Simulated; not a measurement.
# Angle-resolved view of bilayer T-NiO2, part 2 of 4

How far below the vacuum do the levels of bilayer T-NiO2 lie, and where along the normal do they sit?

DFT, LDA+U, plane-wave PAW, default files, scalar-relativistic.

So far. Step 2 (The crystal that the slab is cut from): The starting moments died away, so the state found is non-magnetic.

**3. Relaxation**

System of this step: NiO2. The cell holds 6 atoms: 4 O and 2 Ni. Its edges and angles: a = 2.799 Å, b = 2.799 Å, c = 21.521 Å, α = 90.0°, β = 90.0°, γ = 120.0°. It derives from NiO2. How the cell was made: sheets cut from a layered crystal; 2 sheets. Regions: L1, 1 atom (1 O); L2, 1 atom (1 Ni); L3, 1 atom (1 O); mid, 1 atom (1 O); rest, 2 atoms (1 Ni and 1 O). Vacuum lies along c.

Levels and vacuum steps follow bond lengths, so the atoms are relaxed first. A dispersion term is on, which sets the spacing of the sheets. Its parameters are those fitted for PBE, a rough choice beside LDA, which binds strongly by itself.

File input.yaml:

```yaml
crystal:
  lattice:
    - [2.798781865, 0.0, 0.0]
    - [-1.399390933, 2.423816195, 0.0]
    - [0.0, 0.0, 21.5213617013]
  atoms:
    - { symbol: O, position: [0.666666667, 0.333333333, 0.65150904] }
    - { symbol: Ni, position: [0.0, 0.0, 0.607295093], spin: 1.0 }
    - { symbol: O, position: [0.333333333, 0.666666667, 0.563081146] }
    - { symbol: O, position: [0.666666667, 0.333333333, 0.436918854] }
    - { symbol: Ni, position: [0.0, 0.0, 0.392704907], spin: 1.0 }
    - { symbol: O, position: [0.333333333, 0.666666667, 0.34849096] }
magnetization:
  spin_polarized: true
kpoints:
  mp_grid: { grid: [12, 12, 1] }
scf:
  occupations: { method: fermi_dirac, width: 0.02 }
  n_extra_bands: 8
hamiltonian:
  xc: lda
  pseudopotentials: { kind: paw }
  dispersion: d3bj
  hubbard: [{ species: Ni, l: d, u_eff: 6.2 }]
output:
  forces: true
  write_potential: true
  volumetric_format: []
relax:
  f_tol: 0.03
  max_steps: 45
```

Command:

```console
> dft run input.yaml --threads 4 --pin off --max-ram 12288MiB --backend cpu --events-out ev --progress --plain --runs-dir out
```

Numbers of over 12 decimals in the logs are rounded to 6 here.

Log:

```text
Warning: the engine holds no damping parameters fitted to this dispersion correction and functional, so the run takes those fitted to pbe (hamiltonian.dispersion, under Limitations)
[...]
Crystal: 6 atoms, lattice volume = 145.995 Å³
Basis set: ecut = 420 eV, 2891 PW (Γ)
Bands: 38, of which v1, the nominal top of the filled ones, is band 30 counted from 1 (29 counted from 0)
Symmetry: 12 space group operations
[...]
k-points: 19 of 144
[...]
Starting moments: Σ|m| = 2 μB on 2 of 6 sites
[...]
SCF iter   1: F=—  HF=-13754.109890 eV  |F-HF|=—  |Δ(HF+E_count)|=         —  Δρ=5.82e-2 (↑5.82e-2 ↓4.84e-2)  dr2=4.70e0  dr2_m=1.67e0  M=0.013 μB ∫|m|=1.354 μB  β_m=0.30  ethr=3.10e-3  ⟨swp⟩=8.6  Hψ=6805  notcnv=0
[...]
SCF iter  22: F=-13756.146980 eV  HF=-13756.146980 eV  |F-HF|=1.41e-8  |Δ(HF+E_count)|=   7.90e-9  Δρ=1.52e-6 (↑1.43e-6 ↓1.52e-6)  dr2=1.51e-8  dr2_m=1.13e-10  M=0.000 μB ∫|m|=0.000 μB  ethr=2.40e-10  ⟨swp⟩=8.5  Hψ=9711  notcnv=0
[...]
SCF 1 converged in 22 iterations: F = -13756.146980 eV  dr2 = 1.51e-8
[...]
relax step   1: F+E_penalty+E_count = -13756.14698018 eV  Δ(F+E_penalty+E_count) = +0.000e0 eV  max|allowed force component| = 7.482e-1 eV/Å  Δτ_max = 0.0000 Å  (22 SCF iters, dr2 threshold 2.25e-5 eV, accepted)
[...]
Starting moments: Σ|m| = 2 μB on 2 of 6 sites; this step starts from the density that it was given
[...]
iter 1 solved again at ethr=1.36e-3 eV; its pass at ethr=3.10e-3 eV (dr2=8.17e-1 eV) is discarded
[...]
SCF iter  17: F=-13756.245286 eV  HF=-13756.245286 eV  |F-HF|=3.96e-8  |Δ(HF+E_count)|=   5.26e-8  Δρ=3.64e-6 (↑3.64e-6 ↓3.61e-6)  dr2=4.70e-8  dr2_m=1.29e-8  M=0.000 μB ∫|m|=0.001 μB  ethr=4.75e-11  ⟨swp⟩=7.4  Hψ=10464  notcnv=0
the starting moments were not kept: the SCF closed with an absolute magnetisation of 1.1e-3 μB, where they sum to 2 μB in size (2 sites). That is at most 0.1 of that sum. Measured as dr2_m measures the in/out step, that magnetisation stands 6.1e-7 eV from none, at or under the dr2_threshold of 3.5e-5 eV: it is no larger than a step whose dr2_m would equal this threshold.
SCF 2 converged in 17 iterations: F = -13756.245286 eV  dr2 = 4.70e-8
relax step   2: F+E_penalty+E_count = -13756.24528570 eV  Δ(F+E_penalty+E_count) = -9.831e-2 eV  max|allowed force component| = 4.225e-1 eV/Å  Δτ_max = 0.1945 Å  (17 SCF iters, dr2 threshold 3.50e-5 eV, accepted)
[...]
SCF iter  18: F=-13756.292322 eV  HF=-13756.292322 eV  |F-HF|=3.57e-9  |Δ(HF+E_count)|=   1.55e-8  Δρ=1.68e-6 (↑7.95e-7 ↓1.68e-6)  dr2=4.72e-9  dr2_m=1.07e-9  M=0.000 μB ∫|m|=0.000 μB  ethr=9.09e-12  ⟨swp⟩=7.0  Hψ=9519  notcnv=0
[...]
SCF 3 converged in 18 iterations: F = -13756.292322 eV  dr2 = 4.72e-9
relax step   3: F+E_penalty+E_count = -13756.29232169 eV  Δ(F+E_penalty+E_count) = -4.704e-2 eV  max|allowed force component| = 5.676e-2 eV/Å  Δτ_max = 0.1947 Å  (18 SCF iters, dr2 threshold 1.12e-5 eV, accepted)
SCF iter   1: F=—  HF=-13756.290820 eV  |F-HF|=—  |Δ(HF+E_count)|=         —  Δρ=2.52e-3 (↑2.52e-3 ↓2.00e-3)  dr2=2.89e-3  dr2_m=3.13e-3  M=0.000 μB ∫|m|=0.003 μB  β_m=0.30  ethr=4.52e-5  ⟨swp⟩=2.7  Hψ=3082  notcnv=0  defer=152
[...]
SCF iter  15: F=-13756.292741 eV  HF=-13756.292741 eV  |F-HF|=5.28e-11  |Δ(HF+E_count)|=  1.29e-10  Δρ=1.72e-7 (↑1.72e-7 ↓8.35e-8)  dr2=2.62e-11  dr2_m=1.67e-11  M=0.000 μB ∫|m|=0.000 μB  ethr=1.00e-12  ⟨swp⟩=5.9  Hψ=7740  notcnv=0
[...]
SCF 4 converged in 15 iterations: F = -13756.292741 eV  dr2 = 2.62e-11
relax step   4: F+E_penalty+E_count = -13756.29274102 eV  Δ(F+E_penalty+E_count) = -4.193e-4 eV  max|allowed force component| = 7.104e-3 eV/Å  Δτ_max = 0.0123 Å  (15 SCF iters, accepted)
NSCF: frozen V_eff on 19 k-points
the band table was solved once a step of the walk had ended and its energy, with any forces and stress, was formed, with the checks that follow a solve (7657 applications of the Hamiltonian). They found nothing against the state; the energy, forces and stress were not computed again (output.eigenvalues in the input reference)
WARN: The output density's exchange-correlation potential varies sharply where the density is thin. Do not read a vacuum level from v_tot or v_xc, or from such a field of the output density. On a cell that repeats whose density bears no net charge and no dipole along the vacuum's axis use v_es (v_loc + v_h of the components); under efield.dipole_correction with no amplitude use v_es + v_field, which holds any externa [...]
SCF converged after 15 iterations
Magnetization: 0.0000 μB (30.0000 up, 30.0000 down)
Absolute magnetization: 0.0000 μB (∫|ρ↑−ρ↓|, with the PAW one-centre terms)
[...]
Per-site moments (μB) at R_I (Å): [(4.287071453830933e-6, 0.765312), (-8.069800725444297e-6, 0.764514), (3.1961148074492796e-6, 0.764514), (3.196114807430425e-6, 0.764514), (-8.069800725417363e-6, 0.764514), (4.287071453834955e-6, 0.765312)]
Free energy (F): -13756.292741 eV
[...]
Internal energy: -13756.292741 eV  (E = F + TS)
E sigma→0 (E₀):  -13756.292741 eV
Fermi energy:    -1.386692 eV
[...]
--- Forces (eV/Å), atoms counted from 1 ---
  atom   1  O      0.00000000     0.00000000     0.00710435
  atom   2  Ni     0.00000000    -0.00000000    -0.00312889
  atom   3  O      0.00000000    -0.00000000    -0.00243221
  atom   4  O      0.00000000     0.00000000     0.00243221
  atom   5  Ni    -0.00000000     0.00000000     0.00312889
  atom   6  O     -0.00000000    -0.00000000    -0.00710435
  max |Σ_I F_I| component: 3.70e-17 eV/Å
--- Band table (eV; the first three rows and the last of 38) ---
  k-point 0 ↑: bands = [... 26 lower, -2.9698, -2.8707, -2.8707, -2.1883, 0.4826, 0.4826, 0.5851, 0.5851, ... 4 higher]
  k-point 1 ↑: bands = [... 26 lower, -2.9130, -2.8765, -2.8534, -2.0564, 0.2613, 0.3497, 0.4332, 0.5438, ... 4 higher]
  k-point 2 ↑: bands = [... 26 lower, -2.9568, -2.8567, -2.7734, -2.0234, -0.2290, -0.1830, 0.3342, 0.4612, ... 4 higher]
  k-point 18 ↓: bands = [... 26 lower, -3.8822, -3.8822, -3.6009, -3.6009, -0.4218, -0.4218, -0.0270, -0.0270, ... 4 higher]
Occupation matrices written to <dir>
--- The result so far, ahead of a search for a lower minimum behind the relaxation; the run's own can be another ---
--- Relaxed structure (4 steps of the walk, 4 accepted, 0 SCFs on fresh bases) ---
  F+E_penalty+E_count = -13756.29274102 eV   max|allowed force component| = 7.104e-3 eV/Å
  atoms:
    - { symbol: O, position: [0.666667, 0.333333, 0.633788] }
    - { symbol: Ni, position: [-5.213795509840803e-18, 5.21379551077226e-18, 0.591428] }
    - { symbol: O, position: [0.333333, 0.666667, 0.549252] }
    - { symbol: O, position: [0.666667, 0.333333, 0.450748] }
    - { symbol: Ni, position: [5.2137955098408016e-18, -5.21379551077226e-18, 0.408572] }
    - { symbol: O, position: [0.333333, 0.666667, 0.366212] }
--- Search for a lower minimum behind the relaxation: the rows below count on from the relaxation's ---
SCF iter   1: F=—  HF=-13754.377092 eV  |F-HF|=—  |Δ(HF+E_count)|=         —  Δρ=5.79e-2 (↑5.79e-2 ↓4.74e-2)  dr2=5.28e0  dr2_m=1.41e0  M=0.125 μB ∫|m|=1.301 μB  β_m=0.30  ethr=3.10e-3  ⟨swp⟩=9.5  Hψ=7012  notcnv=0
[...]
SCF iter  27: F=-13756.292741 eV  HF=-13756.292741 eV  |F-HF|=1.84e-10  |Δ(HF+E_count)|=  3.64e-11  Δρ=2.21e-7 (↑1.52e-7 ↓2.21e-7)  dr2=1.38e-10  dr2_m=4.70e-12  M=0.000 μB ∫|m|=0.000 μB  ethr=1.43e-12  ⟨swp⟩=1.2  Hψ=3551  notcnv=0
SCF 1 converged in 27 iterations: F = -13756.292741 eV  dr2 = 1.38e-10
SCF converged after 15 iterations
Magnetization: 0.0000 μB (30.0000 up, 30.0000 down)
Absolute magnetization: 0.0000 μB (∫|ρ↑−ρ↓|, with the PAW one-centre terms)
[...]
Per-site moments (μB) at R_I (Å): [(4.287071453830933e-6, 0.765312), (-8.069800725444297e-6, 0.764514), (3.1961148074492796e-6, 0.764514), (3.196114807430425e-6, 0.764514), (-8.069800725417363e-6, 0.764514), (4.287071453834955e-6, 0.765312)]
Free energy (F): -13756.292741 eV
[...]
Internal energy: -13756.292741 eV  (E = F + TS)
E sigma→0 (E₀):  -13756.292741 eV
Fermi energy:    -1.386692 eV
[...]
--- Forces (eV/Å), atoms counted from 1 ---
  atom   1  O      0.00000000     0.00000000     0.00710435
  atom   2  Ni     0.00000000    -0.00000000    -0.00312889
  atom   3  O      0.00000000    -0.00000000    -0.00243221
  atom   4  O      0.00000000     0.00000000     0.00243221
  atom   5  Ni    -0.00000000     0.00000000     0.00312889
  atom   6  O     -0.00000000    -0.00000000    -0.00710435
  max |Σ_I F_I| component: 3.70e-17 eV/Å
--- Band table (eV; the first three rows and the last of 38) ---
  k-point 0 ↑: bands = [... 26 lower, -2.9698, -2.8707, -2.8707, -2.1883, 0.4826, 0.4826, 0.5851, 0.5851, ... 4 higher]
  k-point 1 ↑: bands = [... 26 lower, -2.9130, -2.8765, -2.8534, -2.0564, 0.2613, 0.3497, 0.4332, 0.5438, ... 4 higher]
  k-point 2 ↑: bands = [... 26 lower, -2.9568, -2.8567, -2.7734, -2.0234, -0.2290, -0.1830, 0.3342, 0.4612, ... 4 higher]
  k-point 18 ↓: bands = [... 26 lower, -3.8822, -3.8822, -3.6009, -3.6009, -0.4218, -0.4218, -0.0270, -0.0270, ... 4 higher]
--- Relaxed structure (4 steps of the walk, 4 accepted, 0 SCFs on fresh bases) ---
  F+E_penalty+E_count = -13756.29274102 eV   max|allowed force component| = 7.104e-3 eV/Å
  atoms:
    - { symbol: O, position: [0.666667, 0.333333, 0.633788] }
    - { symbol: Ni, position: [-5.213795509840803e-18, 5.21379551077226e-18, 0.591428] }
    - { symbol: O, position: [0.333333, 0.666667, 0.549252] }
    - { symbol: O, position: [0.666667, 0.333333, 0.450748] }
    - { symbol: Ni, position: [5.2137955098408016e-18, -5.21379551077226e-18, 0.408572] }
    - { symbol: O, position: [0.333333, 0.666667, 0.366212] }
```

Wall time 39 s (4 threads of Arm Neoverse V2, shared host); peak memory 0.6 GiB.

The steps of the relaxation:

```csv
step,energy less that of the first step (eV),largest force component (eV/Å)
1,0.0000,0.7482
2,-0.0983,0.4225
3,-0.1453,0.0568
4,-0.1458,0.0071
4,-0.1458,0.0071
```

Forces are held to the 12 operations that the run works with; a distortion that breaks them can't arise in this run.

The atoms that moved most (Å):

```csv
atom,dx,dy,dz,length
O1,0.000,0.000,-0.381,0.381
O6,0.000,0.000,0.381,0.381
Ni5,0.000,0.000,0.341,0.341
Ni2,0.000,0.000,-0.341,0.341
O4,0.000,0.000,0.298,0.298
O3,0.000,0.000,-0.298,0.298
```

The relaxed structure:

```xyz
6
Lattice="2.7988 0.0000 0.0000 -1.3994 2.4238 0.0000 0.0000 0.0000 21.5214" Properties=species:S:1:pos:R:3
O     1.3994    0.8079   13.6400
Ni    0.0000    0.0000   12.7283
O     0.0000    1.6159   11.8206
O     1.3994    0.8079    9.7007
Ni    0.0000    0.0000    8.7930
O     0.0000    1.6159    7.8814
```

This step gave:

* free energy: -13756.2927 eV
* Fermi energy: -1.387 eV
* gap on the k-mesh: 1.224 eV
* ionisation potential, upper face: 8.482 eV
* upper vacuum level less the lowest empty level (Kohn–Sham affinity): 7.258 eV
* ionisation potential, lower face: 8.482 eV

The relaxation ends 24 meV an atom lower, with a largest force component of 0.0071 eV/Å. No moment survives the cycle: this start ends non-magnetic.

**4. Layer-resolved bands, DOS and potential**

The main run: bands along the zone's path, each state's share in the top and middle regions, the DOS and the planar potential.

File input.yaml:

```yaml
crystal:
  lattice:
    - [2.7987818651, 3.0e-10, 0.0]
    - [-1.3993909328, 2.4238161947, 0.0]
    - [0.0, 0.0, 21.5213617013]
  atoms:
    - { symbol: O, position: [0.6666666667, 0.3333333333, 0.6337876934] }
    - { symbol: Ni, position: [0.0, 0.0, 0.5914280881], spin: 1.0 }
    - { symbol: O, position: [0.3333333333, 0.6666666667, 0.5492516498] }
    - { symbol: O, position: [0.6666666667, 0.3333333333, 0.4507483502] }
    - { symbol: Ni, position: [0.0, 0.0, 0.4085719119], spin: 1.0 }
    - { symbol: O, position: [0.3333333333, 0.6666666667, 0.3662123066] }
magnetization:
  spin_polarized: true
kpoints:
  mp_grid: { grid: [12, 12, 1] }
scf:
  occupations: { method: fermi_dirac, width: 0.02 }
  n_extra_bands: 8
hamiltonian:
  xc: lda
  pseudopotentials: { kind: paw }
  hubbard: [{ species: Ni, l: d, u_eff: 6.2 }]
output:
  forces: true
  write_potential: true
  volumetric_format: []
  efg: { contact_densities: true }
  dos:
    projected: true
    de: 0.05
    e_range: [-30, 12]
    method: { smearing: { sigma: 0.12, scheme: gaussian } }
  eigenstates:
    kpoints:
      - [0.33333333, 0.33333333, 0.0]
      - [0.31666667, 0.31666667, 0.0]
      - [0.3, 0.3, 0.0]
      - [0.28333333, 0.28333333, 0.0]
      - [0.26666667, 0.26666667, 0.0]
      - [0.25, 0.25, 0.0]
      # [... 40 more points ...]
      - [0.36666667, 0.26666667, 0.0]
      - [0.35, 0.3, 0.0]
    e_range: [-8.0, 6.0]
    unfold:
      supercell_matrix: [[1, 0, 0], [0, 1, 0], [0, 0, 1]]
      layers: { axis: 3, edges: [0.18035, 0.427996, 0.561684, 0.561784, 0.819649] }
```

Log:

```text
[...]
Crystal: 6 atoms, lattice volume = 145.995 Å³
Basis set: ecut = 420 eV, 2891 PW (Γ)
Bands: 38, of which v1, the nominal top of the filled ones, is band 30 counted from 1 (29 counted from 0)
Symmetry: 12 space group operations
[...]
k-points: 19 of 144
[...]
Starting moments: Σ|m| = 2 μB on 2 of 6 sites
[...]
SCF iter   1: F=—  HF=-13753.523844 eV  |F-HF|=—  |Δ(HF+E_count)|=         —  Δρ=5.79e-2 (↑5.79e-2 ↓4.74e-2)  dr2=5.28e0  dr2_m=1.41e0  M=0.125 μB ∫|m|=1.301 μB  β_m=0.30  ethr=3.10e-3  ⟨swp⟩=9.5  Hψ=7012  notcnv=0
[...]
SCF iter  27: F=-13755.439495 eV  HF=-13755.439495 eV  |F-HF|=5.09e-11  |Δ(HF+E_count)|=  1.27e-10  Δρ=2.33e-7 (↑1.52e-7 ↓2.33e-7)  dr2=1.50e-10  dr2_m=5.89e-12  M=0.000 μB ∫|m|=0.000 μB  ethr=1.41e-12  ⟨swp⟩=6.1  Hψ=8150  notcnv=0
SCF 1 converged in 27 iterations: F = -13755.439495 eV  dr2 = 1.50e-10
[...]
SCF converged after 27 iterations
an eigenvalue changed by more than its tolerance at an iteration that met the thresholds in force, so the SCF went on 1 time: the last check found none over its tolerance
Magnetization: 0.0000 μB (30.0000 up, 30.0000 down)
Absolute magnetization: 0.0000 μB (∫|ρ↑−ρ↓|, with the PAW one-centre terms)
[...]
Per-site moments (μB) at R_I (Å): [(-3.3443085864283326e-6, 0.765312), (7.840614289702863e-6, 0.764514), (-3.774223696422246e-6, 0.764514), (-3.774223696413524e-6, 0.764514), (7.840614289705779e-6, 0.764514), (-3.344308586439831e-6, 0.765312)]
Free energy (F): -13755.439495 eV
[...]
Internal energy: -13755.439495 eV  (E = F + TS)
E sigma→0 (E₀):  -13755.439495 eV
Fermi energy:    -1.386695 eV
[...]
--- Forces (eV/Å), atoms counted from 1 ---
  atom   1  O     -0.00000000     0.00000000     0.03633722
  atom   2  Ni    -0.00000000    -0.00000000     0.08064222
  atom   3  O      0.00000000    -0.00000000     0.02405952
  atom   4  O      0.00000000     0.00000000    -0.02405952
  atom   5  Ni     0.00000000     0.00000000    -0.08064222
  atom   6  O      0.00000000    -0.00000000    -0.03633722
  max |Σ_I F_I| component: 8.96e-18 eV/Å
[...]
atom   1  O  V_zz =    -4.596127   η = 0.0000   by run symmetry: allowed
[...]
atom   2  Ni V_zz =    -3.756277   η = 0.0000   by run symmetry: allowed
[...]
atom   3  O  V_zz =    -4.192138   η = 0.0000   by run symmetry: allowed
[...]
atom   4  O  V_zz =    -4.192138   η = 0.0000   by run symmetry: allowed
[...]
atom   5  Ni V_zz =    -3.756277   η = 0.0000   by run symmetry: allowed
[...]
atom   6  O  V_zz =    -4.596127   η = 0.0000   by run symmetry: allowed
[...]
--- Band table (eV; the first three rows and the last of 38) ---
  k-point 0 ↑: bands = [... 26 lower, -2.9698, -2.8707, -2.8707, -2.1883, 0.4825, 0.4825, 0.5851, 0.5851, ... 4 higher]
  k-point 1 ↑: bands = [... 26 lower, -2.9130, -2.8765, -2.8534, -2.0564, 0.2613, 0.3497, 0.4331, 0.5437, ... 4 higher]
  k-point 2 ↑: bands = [... 26 lower, -2.9568, -2.8567, -2.7734, -2.0234, -0.2290, -0.1831, 0.3342, 0.4612, ... 4 higher]
  k-point 18 ↓: bands = [... 26 lower, -3.8822, -3.8822, -3.6009, -3.6009, -0.4218, -0.4218, -0.0270, -0.0270, ... 4 higher]
Occupation matrices written to <dir>
```

It took 14 s on 4 threads; peak memory 0.68 GiB; 52 s of CPU time.

This step gave:

| Quantity | Value |
| --- | --- |
| free energy | -13755.4395 eV |
| share of occupied states in no projected shell | 0.0049 of the occupied states in the window |
| upper vacuum level less the lowest empty level (Kohn–Sham affinity) | 7.327 eV |
| gap on the path | 1.155 eV |

A(k,E), total, spin up over k along the path and E. Zero: valence-band maximum.

Ten even steps from '0' (0.10 eV⁻¹) to '9' (7.71 eV⁻¹), each cell a mean:
```
444444443421012421112223345544
444444332100000023222222222344
000000100000000001221000000000
000000000000000000000000000000
000000000100000100000000000000
000001222222222222110000000000
000123233223332233221100000000
012322346778997765421121111100
333123553344344334542211234443
654444311332223421256334433456
322341113100000133223643321123
234311330000000001234444321222
221233100000000000001244545532
566531000001110000000013476455
653333222457776421000245557766
344322235532223576434543333333
224554342100000013688765433322
221235641000000012565555421122
100013445311111255322100132101
112332234688888643100000002321
654322234433333443100000000146
223332221122222112331000001332
```
Columns: k along the path (Å⁻¹) from 0 to 3.54; rows upwards: E (eV) from -7.09 to 2.13.

A(k,E), total, spin dn over k along the path and E. Zero: valence-band maximum.

Ten even steps from '0' (0.10 eV⁻¹) to '9' (7.71 eV⁻¹), each cell a mean:
```
444444443421012421112223345544
444444332100000023222222222344
000000100000000001221000000000
000000000000000000000000000000
000000000100000100000000000000
000001222222222222110000000000
000123233223332233221100000000
012322346778997765421121111100
333123553344344334542211234443
654444311332223421256334433456
322341113100000133223643321123
234311330000000001234444321222
221233100000000000001244545532
566531000001110000000013476455
653333222457776421000245557766
344322235532223576434543333333
224554342100000013688765433322
221235641000000012565555421122
100013445311111255322100132101
112332234688888643100000002321
654322234433333443100000000146
223332221122222112331000001332
```
Columns: k along the path (Å⁻¹) from 0 to 3.54; rows upwards: E (eV) from -7.09 to 2.13.

A(k,E), top over k along the path and E. Zero: valence-band maximum.

Values in eV⁻¹, 12 rows by 16 columns, each cell a mean:
```
2.94 2.97 2.91 2.55 2.14 1.18 0.43 0.70 1.74 1.46 1.38 1.77 1.95 2.28 2.95 2.95
0.54 0.50 0.51 0.68 0.39 0.19 0.15 0.17 0.28 0.89 0.99 0.50 0.27 0.28 0.37 0.52
0.14 0.16 0.22 0.40 0.64 0.59 0.42 0.52 0.63 0.46 0.25 0.15 0.12 0.12 0.14 0.14
0.21 0.53 1.25 1.59 1.93 2.03 2.02 2.01 2.04 1.75 1.05 0.58 0.27 0.25 0.23 0.20
1.71 1.59 1.48 2.48 2.45 2.82 3.21 3.10 2.48 2.71 2.29 1.34 1.24 1.74 2.10 1.75
2.38 2.03 2.31 1.13 1.41 1.11 0.81 0.87 1.45 1.39 2.15 2.91 2.34 1.70 1.44 2.31
1.47 1.72 1.44 1.57 0.56 0.26 0.27 0.26 0.29 0.80 1.53 2.25 2.70 2.19 2.05 1.53
3.84 3.53 2.13 0.87 0.75 1.38 2.17 1.79 0.81 0.39 0.38 0.96 2.83 3.92 3.96 3.82
2.40 2.75 2.25 1.87 3.01 2.83 2.13 2.47 3.28 3.25 2.90 3.40 2.88 2.61 2.62 2.41
1.35 1.27 2.44 3.48 1.50 0.53 0.43 0.46 0.78 2.47 4.03 3.50 2.78 2.06 1.18 1.35
1.10 1.35 1.88 2.11 3.16 3.90 4.01 3.99 3.60 2.20 0.88 0.37 0.30 0.86 1.61 1.19
2.69 2.32 1.81 1.75 1.85 1.77 1.68 1.70 1.86 1.79 1.25 0.31 0.10 0.22 1.26 2.57
```
Columns: k along the path (Å⁻¹) from 0 to 3.54; rows upwards: E (eV) from -7.09 to 2.13.

A(k,E), middle over k along the path and E. Zero: valence-band maximum.

Ten even steps from '0' (0.05 eV⁻¹) to '9' (5.18 eV⁻¹), each cell a mean:
```
333333332310001321111112223333
222222221000000022111111111222
000000000000000000110000000000
000000000000000000000000000000
000000001110001110000000000000
000001222233333222210000000000
000123222223332222222100000000
002221235679997664321222222100
222113454343234444542111123332
443334211443334421255221222344
322331013101110133213644322123
233211230000000001233345421232
111122100000000000000122334321
333320000000000000000001244333
322222211122222210000122234433
123211122210001233222332222211
223443221000000002354333222222
332123420000000001334555421233
100012222100000122221100122001
111221112334443321100000001211
443211112221112221100000000134
122221111111111111111000000221
```
Columns: k along the path (Å⁻¹) from 0 to 3.54; rows upwards: E (eV) from -7.09 to 2.13.

[end of part 2 of 4]

[Logs are printed without paths, hosts, clocks, repeated set-up lines and the standing remarks that a program may print on its own settings, such as how far it seeks lower states.]

[Hosts, paths, dates, database ids (printed as entryN), source tags and the programs' standing remarks are cut or masked in the printed files.]

[Maps of the electrostatic potential energy from the program leave out the sawtooth potential of an applied field or a dipole correction, so their vacuum need not be flat; work functions include it.]
